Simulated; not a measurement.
# Optical response of a layer of SnS2 (model structure), part 2 of 3

Wanted: the polarisability per area and the absorbance of a SnS2 (model structure) sheet. The cell was made here by substitution or stacking, whether or not such a phase is known.

DFT, PBE, plane-wave PAW, default files, scalar-relativistic, independent-particle optical response without local fields.

So far: The starting structure; Relaxation.

### 3. Ground state and bands

First the ground state: is it a metal or has it a gap?

This step: DFT, PBE, plane-wave PAW, default files, scalar-relativistic, ground state.

The cell differs from the one that the last finished run ended in (c 29.124 → 17.950 Å).

input.yaml reads:

```yaml
crystal:
  lattice:
    - [3.7020261613, -8.02081e-05, 0.0]
    - [1.8510848793, 3.2060072481, 0.0]
    - [0.0, 0.0, 17.95]
  atoms:
    - { symbol: Sn, position: [-0.0003911158, -0.0003911158, 0.4999997826] }
    - { symbol: S, position: [0.3329409938, 0.3329409938, 0.5822444029] }
    - { symbol: S, position: [0.6662755221, 0.6662755221, 0.4177555971] }
kpoints:
  mp_grid: { grid: [8, 8, 1] }
  band_path:
    path:
      - [0.0, 0.0, 0.0]
      - [0.0, -0.5, 0.0]
      - [0.33333333, -0.33333333, 0.0]
      - [0.0, 0.0, 0.0]
    npoints: 20
scf:
  occupations: { method: fermi_dirac, width: 0.05 }
  n_extra_bands: 7
hamiltonian:
  xc: pbe
  pseudopotentials: { kind: paw }
output:
  forces: true
  stress: true
  populations: true
  write_bands: true
  write_density: true
  write_potential: true
  elf: true
  volumetric_format: npy
```

Started as:

```bash
> dft run input.yaml --threads 4 --pin off --max-ram 8192MiB --backend cpu --events-out ev --progress --plain --runs-dir out
```

Numbers of over 12 decimals in the logs are rounded to 6 here.

The log of the run:

```text
Warning: the atoms were moved onto the symmetric positions of the space group found under crystal.symmetry.tolerance 1.0e-5 (fractional; no operation is sought that the atoms, as they stand in a round, miss by more than twice it, and no atom is moved by as much as it), and the run uses the moved positions. Before a round's move an operation carried an atom to 8.95e-6 Å from where it should land, the largest such dist [...]
[...]
Crystal: 3 atoms, lattice volume = 213.046 Å³
Basis set: ecut = 420 eV, 4175 PW (Γ), exchange–correlation on 50×50×240 points (8 copies of the dense FFT grid, shifted against one another)
Bands: 20, of which v1, the nominal top of the filled ones, is band 13 counted from 1 (12 counted from 0)
Symmetry: 12 space group operations
[...]
k-points: 10 of 64
[...]
SCF iter   1: F=—  HF=-7829.478301 eV  |F-HF|=—  |Δ(HF+E_count)|=         —  Δρ=1.07e-3  dr2=5.06e-3  ethr=1.77e-3  ⟨swp⟩=9.0  Hψ=1399  notcnv=0  defer=2
[...]
SCF iter   8: F=-7829.477349 eV  HF=-7829.477349 eV  |F-HF|=6.20e-8  |Δ(HF+E_count)|=   4.81e-7  Δρ=5.72e-6  dr2=5.86e-8  ethr=3.85e-10  ⟨swp⟩=18.7  Hψ=1855  notcnv=0
SCF 1 converged in 8 iterations: F = -7829.477349 eV  dr2 = 5.86e-8
[...]
NSCF: frozen V_eff on 61 k-points
SCF converged after 8 iterations
Free energy (F): -7829.477349 eV
[...]
Internal energy: -7829.477349 eV  (E = F + TS)
E sigma→0 (E₀):  -7829.477349 eV
Entropy (-TS):   -0.000000 eV (-0.000 meV/atom)
Fermi energy:    -1.825371 eV
[...]
--- Forces (eV/Å), atoms counted from 1 ---
  atom   1  Sn    -0.00000000    -0.00000000     0.00000000
  atom   2  S     -0.00000000     0.00000000     0.01880306
  atom   3  S     -0.00000000    -0.00000000    -0.01880306
  max |Σ_I F_I| component: 4.16e-17 eV/Å
--- Stress (GPa, compression-positive) ---
        0.010563       0.000000       0.000000
        0.000000       0.010563       0.000000
        0.000000       0.000000       0.041749
  P = ⅓ Tr σ = 0.0210 GPa (0.210 kbar)
--- Band table (eV; the first three rows and the last of 10) ---
  k-point 0: bands = [... 9 lower, -3.1127, -3.1127, -2.7434, -2.7434, -0.3224, 1.1522, 2.7607, 2.7607, ... 3 higher]
  k-point 1: bands = [... 9 lower, -3.5355, -3.3255, -3.2987, -2.6422, 0.1634, 1.8220, 2.6860, 3.1130, ... 3 higher]
  k-point 2: bands = [... 9 lower, -4.2484, -4.1688, -3.1514, -2.6959, -0.0931, 2.2458, 3.5705, 3.7266, ... 3 higher]
  k-point 9: bands = [... 9 lower, -5.9480, -5.3055, -3.3248, -3.0707, -0.0292, 3.4750, 3.5780, 4.5455, ... 3 higher]
--- Löwdin populations: 3 sites ---
  site symbol       q [e]
     0     Sn     13.1939
     1      S      6.3301
     2      S      6.3301
  spilling = 0.005613 (of n_electrons = 26.000000)
```

The job ended after 1.7 s (4 threads of Intel Xeon 6975P-C (Granite Rapids), shared host; peak memory 0.51 GiB).

This step gave:

```
free energy                  : -7829.4773 eV
Fermi energy                 : -1.825 eV
gap by band count            : 1.581 eV
electrons                    : 26
symmetry operations          : 12
gap on the path              : 1.577 eV
least direct gap on the path : 1.811 eV
```

There is a gap, 1.58 eV on the path, so no carriers' term is needed. The cell is left with forces up to 0.02 eV/Å after its relaxation.

Electronic bands along the path, in eV, zero at the Fermi level; v1 is the highest filled band, c1 the lowest empty one:

```
  point     v4     v3     v2     v1    c1    c2    c3    c4
      Γ  -1.29  -1.29  -0.92  -0.92  1.50  2.98  4.59  4.59
halfway  -2.42  -2.34  -1.33  -0.87  1.73  4.07  5.40  5.55
      M  -2.99  -2.72  -1.24  -1.05  0.76  3.98  5.60  5.64
halfway  -3.75  -3.02  -1.46  -1.20  1.50  5.00  5.41  5.89
      K  -4.24  -3.82  -1.37  -1.37  1.85  5.39  5.39  6.66
halfway  -3.38  -2.02  -1.56  -1.08  2.02  4.72  5.12  5.53
      Γ  -1.29  -1.29  -0.92  -0.92  1.50  2.98  4.59  4.59
```

Electrostatic potential energy in the ca plane at fractional y = 0.333, with atoms of S within 0.2 Å of it. With pseudopotentials it is smooth inside the atoms' cores, unlike the true potential.

Ten even steps from '0' (-20 eV) to '9' (4 eV), each cell a mean:
```
99999999999999999876643578999999999999999999
99999999999999999766533578999999999999999999
99999999999999999877655678899999999999999999
99999999999999999988777754479999999999999999
99999999999999999998888610028999999999999999
99999999999999999999888400007999999999999999
99999999999999999999888500017999999999999999
99999999999999999998877630158999999999999999
99999999999999999887766676789999999999999999
```
Atoms in or near the plane, at fractional coordinates: S at (0.58, 0.33).

ELF in the ca plane at fractional y = 0.333, with atoms of S within 0.2 Å of it. It is the smooth field of the valence electrons, not physical close to the nuclei.

Ten even steps from '0' (0.00) to '9' (0.91), each cell a mean:
```
00000000000000247887532222211000000000000000
00000000000001257888532221000000000000000000
00000000000000135777522345542100000000000000
00000000000000012343222588887520000000000000
00000000000000000011013787899742000000000000
00000000000000000000004871399852000000000000
00000000000000000000004873599852000000000000
00000000000000001121113788998741000000000000
00000000000000124565322467775310000000000000
```
Atoms in or near the plane, at fractional coordinates: S at (0.58, 0.33).

### 4. Spectrum

With the density converged, the vertical transitions are summed over the zone.

This step: DFT, PBE, plane-wave PAW, default files, scalar-relativistic, independent-particle optical response without local fields.

input.yaml, the sections that differ from step 3:

```yaml
kpoints:
  mp_grid: { grid: [8, 8, 1] }
scf:
  occupations: { method: fixed }
output:
  optics:
    e_range: [0, 10]
    de: 0.05
    sigma: 0.1
    nscf_kmesh: { grid: [15, 15, 1] }
    bands: { spectra_wanted_up_to: 10 }
# crystal, hamiltonian: as in step 3
```

The log of the run:

```text
[...]
Crystal: 3 atoms, lattice volume = 213.046 Å³
Basis set: ecut = 420 eV, 4175 PW (Γ)
Bands: 17, of which v1, the nominal top of the filled ones, is band 13 counted from 1 (12 counted from 0)
Symmetry: 12 space group operations
[...]
k-points: 10 of 64
[...]
SCF iter   1: F=—  HF=-7829.478157 eV  |F-HF|=—  |Δ(HF+E_count)|=         —  Δρ=1.02e-3  dr2=4.83e-3  ethr=1.77e-3  ⟨swp⟩=6.1  Hψ=902  notcnv=0  defer=19
[...]
SCF iter   9: F=-7829.477344 eV  HF=-7829.477344 eV  |F-HF|=5.46e-12  |Δ(HF+E_count)|=  1.42e-10  Δρ=3.44e-8  dr2=3.68e-12  ethr=1.00e-12  ⟨swp⟩=7.5  Hψ=819  notcnv=0
SCF 1 converged in 9 iterations: F = -7829.477344 eV  dr2 = 3.68e-12
[...]
output.optics: what the bands over the 34 summed would add to eps1, eps2 and the energy-loss function is held between a lower and an upper bound (9 Lanczos steps). eps1, eps2 and their loss function (loss_summed_bands) are given on every row as the summed bands alone make them. Along an axis, on a row where the two bounds hold the loss function to about 1 % of the greater of itself and 0.5 % of |1/eps|, its cell (loss_completed) is given, with the completed eps1 and eps2 that it is formed of (a cell that is left empty reads nan in the table and null in the record). The two bounds hold it so along every axis on all 201 rows up to 10.000 eV. [rest of the remark cut]
SCF converged after 9 iterations
Free energy (F): -7829.477344 eV
[...]
Internal energy: -7829.477344 eV  (E = F + TS)
E sigma→0 (E₀):  -7829.477344 eV
Fermi energy:    -2.642073 eV
[...]
--- Band table (eV; the first three rows and the last of 10) ---
  k-point 0: bands = [... 9 lower, -3.1126, -3.1126, -2.7433, -2.7433, -0.3223, 1.1523, 2.7608, 2.7608]
  k-point 1: bands = [... 9 lower, -3.5354, -3.3254, -3.2986, -2.6421, 0.1635, 1.8221, 2.6862, 3.1131]
  k-point 2: bands = [... 9 lower, -4.2483, -4.1687, -3.1513, -2.6958, -0.0931, 2.2460, 3.5709, 3.7267]
  k-point 9: bands = [... 9 lower, -5.9479, -5.3054, -3.3247, -3.0706, -0.0291, 3.4751, 3.5781, 4.5455]
```

The job ended after 7.5 s (4 threads; peak memory 0.88 GiB; 27 s of CPU time).

This step gave:

```
static polarisability along x                         : 3.670 Å
onset (0.5 % absorbance, or the direct gap if higher) : 2.080 eV
strongest absorbance peak                             : 5.095 eV
peak absorbance                                       : 25.62 %
least direct gap on the mesh                          : 1.827 eV
bands summed                                          : 34
spectra valid up to                                   : 14.13 eV
program's estimate of the k-sum error in Im epsilon   : 0.07 %
electrons in the f-sum                                : 14.52
```

The absorbance of the free sheet, E ∥ x or y has structure finer than the step of the table below, so its rows give means over 0.5 eV, whole bins alone (the curve runs from 0 to 10 eV). Peaks (eV: height): 3.95: 22.1, 5.10: 25.6, 6.45: 17.2, 8.90: 14.0.

Absorbance of the free sheet, E ∥ x or y against photon energy; means over each step:

```
photon energy (eV)  absorbance of the free sheet, E ∥ x or y (%)
               1.5                                        9.7e-4
               2.0                                         0.355
               2.5                                          1.30
               3.0                                          4.32
               3.5                                          5.47
               4.0                                          17.2
               4.5                                          12.1
               5.0                                          18.9
               5.5                                          17.4
               6.0                                          13.3
               6.5                                          16.1
               7.0                                          13.0
               7.5                                          7.10
               8.0                                          5.82
               8.5                                          8.40
               9.0                                          12.2
               9.5                                          9.07
```

The Im polarisability per area, E ∥ x or y has structure finer than the step of the table below, so its rows give means over 0.25 eV, whole bins alone (the curve runs from 0 to 10 eV). Peaks (eV: height): 3.950: 11.6, 5.100: 10.9, 6.450: 5.11, 8.900: 2.88.

Table of Im polarisability per area, E ∥ x or y by photon energy; means over each step:

photon energy (eV), Im polarisability per area, E ∥ x or y (Å) and a bar:
```
     1.50        0.0 
     1.75        0.0 
     2.00        0.3 #
     2.25        0.5 ##
     2.50        0.8 ##
     2.75        1.5 #####
     3.00        2.5 ########
     3.25        2.7 ########
     3.50        2.2 #######
     3.75        5.6 #################
     4.00        9.9 ##############################
     4.25        5.5 #################
     4.50        4.7 ##############
     4.75        4.9 ###############
     5.00        8.2 #########################
     5.25        7.8 ########################
     5.50        6.0 ##################
     5.75        5.1 ################
     6.00        3.9 ############
     6.25        3.9 ############
     6.50        4.9 ###############
     6.75        4.3 #############
     7.00        3.7 ###########
     7.25        2.1 ######
     7.50        1.6 #####
     7.75        1.3 ####
     8.00        1.2 ####
     8.25        1.3 ####
     8.50        1.6 #####
     8.75        2.4 #######
     9.00        2.5 ########
     9.25        2.0 ######
     9.50        1.6 #####
     9.75        1.5 #####
```

Table of Re polarisability per area, E ∥ x or y by photon energy:

```
photon energy (eV)  Re polarisability per area, E ∥ x or y (Å)
              0.00                                        3.67
              0.25                                        3.68
              0.50                                        3.72
              0.75                                        3.78
              1.00                                        3.87
              1.25                                        4.00
              1.50                                        4.19
              1.75                                        4.50
              2.00                                        4.92
              2.25                                        5.11
              2.50                                        5.54
              2.75                                        6.35
              3.00                                        5.73
              3.25                                        5.80
              3.50                                        5.97
              3.75                                        10.3
              4.00                                        2.38
              4.25                                        1.30
              4.50                                        2.41
              4.75                                        3.08
              5.00                                        5.37
              5.25                                       -1.39
              5.50                                       -1.04
              5.75                                       -1.78
              6.00                                       -1.64
              6.25                                      -0.266
              6.50                                       -1.35
              6.75                                       -2.63
              7.00                                       -2.64
              7.25                                       -2.82
              7.50                                       -2.19
              7.75                                       -1.68
              8.00                                       -1.23
              8.25                                      -0.693
              8.50                                      -0.455
              8.75                                      -0.264
              9.00                                       -1.54
              9.25                                       -1.61
              9.50                                       -1.64
              9.75                                       -1.46
             10.00                                       -1.75
```

[end of part 2 of 3]

[Logs are printed without paths, hosts, clocks, repeated set-up lines and the standing remarks that a program may print on its own settings, such as how far it seeks lower states.]

[Hosts, paths, dates, database ids (printed as entryN), source tags and the programs' standing remarks are cut or masked in the printed files.]
